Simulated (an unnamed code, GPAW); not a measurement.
# VO2 (model structure): what the settings do to the optical spectrum

How far do the settings move the optical read-outs of VO2 (model structure)? The cell was made here by substitution or stacking, whether or not such a phase is known. The cell is first relaxed with the unnamed code.

Main program and level: GPAW 26.7.0; DFT, PBE, plane-wave PAW (GPAW data sets), scalar-relativistic, RPA, optical limit.

## 1. The structure

The cell holds 3 atoms: 1 V and 2 O. Cell: a = 2.637 Å, b = 2.637 Å, c = 28.382 Å, α = 90.0°, β = 90.0°, γ = 120.0°. All S replaced by O in a single layer of VS2. Vacuum lies along c. The height across the vacuum is the one that the program set for its solve, not the one typed.

## 2. Relaxation

The structure was built or cut out here, so it is relaxed before any spectrum is computed.

This step: DFT, PBE, plane-wave PAW, default files, scalar-relativistic, relaxation (unnamed code).

Input file input.yaml:

```yaml
crystal:
  lattice:
    - [2.6373498076, -2.9e-09, 0.0]
    - [-1.3186749013, 2.2840119335, 0.0]
    - [0.0, 0.0, 18.84047793]
  atoms:
    - { symbol: V, position: [0.3333333333, 0.6666666667, 0.5], spin: 2.0 }
    - { symbol: O, position: [0.0, 0.0, 0.56080425] }
    - { symbol: O, position: [0.6666666667, 0.3333333333, 0.43919575] }
  periodic: [true, true, false]
magnetization:
  spin_polarized: true
kpoints:
  mp_grid: { grid: [10, 10, 1] }
scf:
  occupations: { method: fermi_dirac, width: 0.05 }
hamiltonian:
  xc: pbe
output:
  forces: true
  stress: true
relax:
  f_tol: 0.02
  max_steps: 50
  cell: {}
```

On the command line:

```sh
dft run input.yaml --threads 1 --pin off --max-ram 4096MiB --backend cpu --events-out ev --progress --plain --runs-dir out
```

Numbers of over 12 decimals in the logs are rounded to 6 here.

Output:

```text
[...]
cell:  # Å, volume = 204.2941 Å³
    - [2.882960, -3.1628288537800044e-9, 0]
    - [-1.441480, 2.496717, 0]
    - [0, 0, 28.382325]
  atoms:
    - { symbol: V, position: [0.333333, 0.666667, 0.331905] }
    - { symbol: O, position: [-4.160848408618184e-18, -2.080424204309091e-18, 0.367044] }
    - { symbol: O, position: [0.666667, 0.333333, 0.296766] }
[key lines of the parts left out:]
SCF converged after 7 iterations
Magnetization: -1.0000 μB (12.0000 up, 13.0000 down)
Free energy (F): -4048.935399 eV
Fermi energy:    -6.528709 eV
P = ½ c Tr σ = 0.0244 N/m
```

Elapsed: 87 s, on 1 thread of Arm Neoverse N1, shared host; peak memory 0.47 GiB.

With the open boundary the program solves in a cell lengthened to 28.4 Å along the normal; volumes below are of that cell.

Relaxation path:

```
step  energy less that of the first step (eV)  largest force component (eV/Å)  volume (Å³)
   1                                   0.0000                          0.3665       170.97
   2                                  -0.4145                          0.3034       187.32
   3                                  -0.5066                          0.0979       202.42
   4                                  -0.5126                          0.0066       200.08
  5*                                  -0.5881                          0.0156       200.08
   6                                  -0.5890                          0.2665       204.36
   7                                  -0.5929                          0.0108       204.29
  8*                                  -0.5967                          0.0107       204.29
```

Relaxation steps marked * repeat the geometry before them on a plane-wave basis chosen anew for their cell, so energy and pressure can jump there.

The run keeps the 12 symmetry operations that it works with, so distortions that break them were not tested.

```
cell as run  before  after  change
      a (Å)   2.637  2.883  +9.3 %
      b (Å)   2.637  2.883  +9.3 %
```

The atoms that moved most (Å, along periodic axes as changes of fractional coordinates times the final cell, across vacuum about the mean position):

```
atom     dx     dy      dz  length
  O3  0.000  0.000   0.148   0.148
  O2  0.000  0.000  -0.148   0.148
```

The relaxed structure:

```xyz
3
Lattice="2.8830 0.0000 0.0000 -1.4415 2.4967 0.0000 0.0000 0.0000 28.3823" Properties=species:S:1:pos:R:3
V     0.0000    1.6645    9.4202
O     0.0000    0.0000   10.4176
O     1.4415    0.8322    8.4229
```

The relaxation ends with a largest force component of 0.011 eV/Å.

## 3. Ground state

The self-consistent density comes first; it also tells whether there is a gap, which decides the occupations and the need for a Drude term.

This step: DFT, PBE, plane-wave PAW (GPAW data sets), scalar-relativistic, ground state (GPAW 26.7.0).

The cell differs from the one that the last finished run ended in (c 28.382 → 18.840 Å).

Input file gs.py:

```python
from ase import Atoms
from ase.dft.bandgap import bandgap
from gpaw import GPAW, PW, FermiDirac

atoms = Atoms(['V', 'O', 'O'],
              cell=[[2.882959925564, -0.000000003217, 0.000000000000],
                    [-1.441479959996, 2.496716535239, 0.000000000000],
                    [0.000000000000, 0.000000000000, 18.840477930000]],
              scaled_positions=[[0.333333333333, 0.666666666667, 0.500000000000],
                                [1.000000000000, 1.000000000000, 0.552934902100],
                                [0.666666666667, 0.333333333333, 0.447065097900]],
              pbc=[True, True, False])
atoms.set_initial_magnetic_moments([2.0, 0.0, 0.0])
atoms.calc = GPAW(mode=PW(450), xc='PBE', kpts={'size': (9, 9, 1), 'gamma': True},
                  occupations=FermiDirac(0.05), maxiter=150, txt='gs.txt')
print('energy (eV)', atoms.get_potential_energy())
print('Fermi level (eV)', atoms.calc.get_fermi_level())
print('valence electrons', atoms.calc.get_number_of_electrons())
print('gap (eV)', bandgap(atoms.calc, output=None)[0])
print('direct gap (eV)', bandgap(atoms.calc, direct=True, output=None)[0])
print('moments', atoms.get_magnetic_moments().round(3).tolist())
atoms.calc.write('gs.gpw')
```

On the command line:

```sh
OMP_NUM_THREADS=1 python gs.py
```

Output:

```text
__  _  _
 | _ |_)|_||  |
 |__||  | ||/\| - 26.7.0

Versions:
  Python: 3.12.14
  ASE:    3.29.0
  Numpy:  2.5.5
  Scipy:  1.18.1
  Libxc:  7.0.0

Input parameters:
  mode=PW(ecut=450.000000),
  kpts=MonkhorstPack(size=(9, 9, 1), gamma=True),
  maxiter=150,
  occupations=Occupations(name='fermi-dirac', width=0.05, fixmagmom=False),
  xc=XC(name='PBE')

Diagonalizing LCAO Hamiltonian
Converting LCAO to pw mode

[...]
|          6 |        -9.844 |     1.000 |        -9.552 |     1.000 |
[...]
|         19 |         2.897 |     0.000 |         2.919 |     0.000 |
|         20 |         3.985 |     0.000 |         4.006 |     0.000 |

No gap
No difference between direct/indirect transitions
vacuum-level: 2.922  # V

--- standard output ---
energy (eV) -23.589245
Fermi level (eV) -3.612493
valence electrons 25.0
gap (eV) 0.0
direct gap (eV) 0.0
moments [0.96, -0.014, -0.014]
[key lines of the parts left out:]
Converged in 13 steps
Free energy:     -23.596520
dipole moment: (-6.030401, -5.919398, 0.000004)  # |e|*Ang
```

This step gave:

* energy: -23.59 eV
* Fermi energy: -3.612 eV
* electrons: 25
* site moments: 0.96, -0.014, -0.014 μB

There are states at the Fermi level within the smearing, so the occupations stay smeared and the carriers get a Drude term.

## 4. Bands for the response

At the fixed density, many empty bands are solved on the mesh of the response, since the spectrum sums over them.

This step: DFT, PBE, plane-wave PAW (GPAW data sets), scalar-relativistic, bands at fixed density (GPAW 26.7.0).

Input file nscf.py:

```python
from ase.dft.bandgap import bandgap
from gpaw import GPAW, FermiDirac

calc = GPAW('gs.gpw').fixed_density(kpts={'size': (30, 30, 1), 'gamma': True}, nbands=48, convergence={'bands': 42},
                                    occupations=FermiDirac(0.05), txt='nscf.txt')
print('gap (eV)', bandgap(calc, output=None)[0])
print('direct gap (eV)', bandgap(calc, direct=True, output=None)[0])
print('top band over the Fermi level (eV)', min(calc.get_eigenvalues(kpt=k)[41] for k in range(len(calc.get_ibz_k_points()))) - calc.get_fermi_level())
calc.write('full.gpw', mode='all')
```

On the command line:

```sh
OMP_NUM_THREADS=1 python nscf.py
```

Output:

```text
Diagonalizing LCAO Hamiltonian
Converting LCAO to pw mode
convergence criteria:
- Maximum integral of absolute [eigenst]ate change: 4e-08 eV^2 / valence electron
maximum number of iterations: 150

SCF iterations
|iter     |      energy | eigst |  dens |  magmom |
|iter:   1||             | +3.36 |       |  +1.0000|
|iter:   2||             | +2.06 |       |  +1.0000|
|iter:   3||             | +1.23 |       |  +1.0000|
[...]
|iter:  16||             | -6.60 |       |  +1.0000|
|iter:  17||             | -6.93 |       |  +1.0000|
|iter:  18||             | -7.44c|       |  +1.0000|
SCF steps: 18
  __  _  _
 | _ |_)|_||  |
 |__||  | ||/\| - 26.7.0

Versions:
  Python: 3.12.14
  ASE:    3.29.0
  Numpy:  2.5.5
  Scipy:  1.18.1
  Libxc:  7.0.0

Input parameters:
  mode=PW(ecut=450.000000),
  convergence={'bands': 42},
  gpts=array([15, 15, 96]),
  kpts=MonkhorstPack(size=(30, 30, 1), gamma=True),
  maxiter=150,
  nbands=48,
  occupations=Occupations(name='fermi-dirac', width=0.05, fixmagmom=False),
  parallel={},
  xc=XC(name='PBE')

--- standard output ---
gap (eV) 0.0
direct gap (eV) 0.0
top band over the Fermi level (eV) 19.703406
```

## 5. Dielectric function, RPA

Transitions between filled and empty bands, summed over the zone, give the optical response, so mesh, band count and broadening shape it.

The induced potential is part of this response.

This step: DFT, PBE, plane-wave PAW (GPAW data sets), scalar-relativistic, RPA, optical limit (GPAW 26.7.0).

Input file df.py:

```python
from gpaw.response.df import DielectricFunction

df = DielectricFunction('full.gpw', frequencies={'type': 'nonlinear', 'domega0': 0.03, 'omega2': 8},
                        ecut=50,
                        eta=0.1,
                        nbands=42,
                        truncation='2D',
                        rate=0.2,
                        txt='df.txt')
for direction in ['x', 'z']:
    df.get_polarizability(xc='RPA', direction=direction, filename=f'df_{direction}.csv')
```

On the command line:

```sh
OMP_NUM_THREADS=1 python df.py
```

Output:

```text
Using integrator: PointIntegrator
NonLinearFrequencyDescriptor(from 0.000 to 94.979 eV, 536 points)
Nonperiodic BCs:  [False False  True]
Using integrator: PointIntegrator
NonLinearFrequencyDescriptor(from 0.000 to 94.979 eV, 536 points)
Nonperiodic BCs:  [False False  True]
Using integrator: PointIntegrator

Calculating chi0 body with:
    Ground state adapter containing:
    Number of spins: 2
    Number of kpoints: 900
    Number of irreducible kpoints: 91
    Number of completely occupied states: 12
    Number of partially occupied states: 15

[...]
Integral kind: spectral function wings

Calculating drude chi0 with:
    Number of frequency points:536
    Plasma frequency decay rate: 0.2 eV

    Ground state adapter containing:
    Number of spins: 2
    Number of kpoints: 900
    Number of irreducible kpoints: 91
    Number of completely occupied states: 12
    Number of partially occupied states: 15

Symmetries of q_c:
    Direct symmetries (Uq -> q): 6
    Indirect symmetries (TUq -> q): 6
In total 12 allowed symmetries.

91 groups of equivalent kpoints. 89.888889% reduction.

Integral kind: intraband
Plasma frequency:
[[0.9 -0.j 0.  -0.j 0.  +0.j]
 [0.  -0.j 0.9 -0.j 0.  +0.j]
 [0.  -0.j 0.  +0.j 0.05+0.j]]
```

This step gave:

* strongest absorbance peak: 6.560 eV
* peak absorbance: 12.40 %

The absorbance of the free sheet, E ∥ x by photon energy; read off at these points:

```
photon energy (eV)  absorbance of the free sheet, E ∥ x (%)
              0.88                                     3.15
              1.00                                     2.49
              1.50                                    0.697
              2.00                                    0.320
              2.50                                    0.553
              3.00                                     2.10
              3.50                                     4.25
              4.00                                     5.57
              4.07                                     5.87
              4.50                                     5.35
              5.00                                     5.96
              5.50                                     8.45
              6.00                                     9.97
              6.50                                     12.3
              7.00                                     10.7
              7.50                                     7.72
              8.00                                     5.40
              8.50                                     4.18
              9.00                                     3.89
              9.50                                     4.47
             10.00                                     1.89
             10.50                                     1.61
             11.00                                     1.30
             11.50                                     1.33
             12.00                                     1.49
             12.50                                     1.86
             13.00                                     1.89
             13.50                                     1.91
             14.00                                     2.22
             14.50                                     2.89
             15.00                                     3.44
             15.50                                     4.23
             16.00                                     4.18
             16.50                                     4.29
             17.00                                     4.55
             17.50                                     5.07
             18.00                                     5.03
             18.50                                     5.57
             19.00                                     6.08
             19.33                                     7.05
             19.50                                     6.61
```

## 6. Fewer bands

Transitions reach only as high as the empty bands summed, and the bands left out also lower the static response.

Edit df.py of step 5 so:

```diff
@@ -5,3 +5,3 @@
                         eta=0.1,
-                        nbands=42,
+                        nbands=22,
                         truncation='2D',
@@ -9,3 +9,3 @@
                         txt='df.txt')
-for direction in ['x', 'z']:
+for direction in ['x']:
     df.get_polarizability(xc='RPA', direction=direction, filename=f'df_{direction}.csv')
```

On the command line:

```sh
OMP_NUM_THREADS=1 python df.py
```

Output:

```text
Using integrator: PointIntegrator
NonLinearFrequencyDescriptor(from 0.000 to 80.325 eV, 520 points)
Nonperiodic BCs:  [False False  True]
Using integrator: PointIntegrator
NonLinearFrequencyDescriptor(from 0.000 to 80.325 eV, 520 points)
Nonperiodic BCs:  [False False  True]
Using integrator: PointIntegrator

Calculating chi0 body with:
    Ground state adapter containing:
    Number of spins: 2
    Number of kpoints: 900
    Number of irreducible kpoints: 91
    Number of completely occupied states: 12
    Number of partially occupied states: 15

[...]
Integral kind: spectral function wings

Calculating drude chi0 with:
    Number of frequency points:520
    Plasma frequency decay rate: 0.2 eV

    Ground state adapter containing:
    Number of spins: 2
    Number of kpoints: 900
    Number of irreducible kpoints: 91
    Number of completely occupied states: 12
    Number of partially occupied states: 15

Symmetries of q_c:
    Direct symmetries (Uq -> q): 6
    Indirect symmetries (TUq -> q): 6
In total 12 allowed symmetries.

91 groups of equivalent kpoints. 89.888889% reduction.

Integral kind: intraband
Plasma frequency:
[[0.9 -0.j 0.  -0.j 0.  +0.j]
 [0.  -0.j 0.9 -0.j 0.  +0.j]
 [0.  -0.j 0.  +0.j 0.05+0.j]]
```

The runs together. Absorbance of the free sheet against photon energy; read off at these points:

```
photon energy (eV)  base run (%)  fewer bands (%)
              0.88          3.15             3.15
              1.00          2.49             2.49
              1.50         0.697            0.696
              2.00         0.320            0.321
              2.50         0.553            0.558
              3.00          2.10             2.12
              3.50          4.25             4.27
              4.00          5.57             5.61
              4.07          5.87             5.91
              4.50          5.35             5.37
              5.00          5.96             5.99
              5.50          8.45             8.50
              6.00          9.97             10.1
              6.50          12.3                -
              7.00          10.7                -
              7.50          7.72                -
              8.00          5.40                -
              8.50          4.18                -
              9.00          3.89                -
              9.50          4.47                -
             10.00          1.89                -
             10.50          1.61                -
             11.00          1.30                -
             11.50          1.33                -
             12.00          1.49                -
             12.50          1.86                -
             13.00          1.89                -
             13.50          1.91                -
             14.00          2.22                -
             14.50          2.89                -
             15.00          3.44                -
             15.50          4.23                -
             16.00          4.18                -
             16.50          4.29                -
             17.00          4.55                -
             17.50          5.07                -
             18.00          5.03                -
             18.50          5.57                -
             19.00          6.08                -
             19.33          7.05                -
             19.50          6.61                -
```

(Part 1 of 2 ends here.)

[Machine, clock and banner lines and Python warnings are left out of the logs.]

[Logs are printed without paths, hosts, clocks, repeated set-up lines and the standing remarks that a program may print on its own settings, such as how far it seeks lower states.]

[Hosts, paths, dates, database ids (printed as entryN), source tags and the programs' standing remarks are cut or masked in the printed files.]
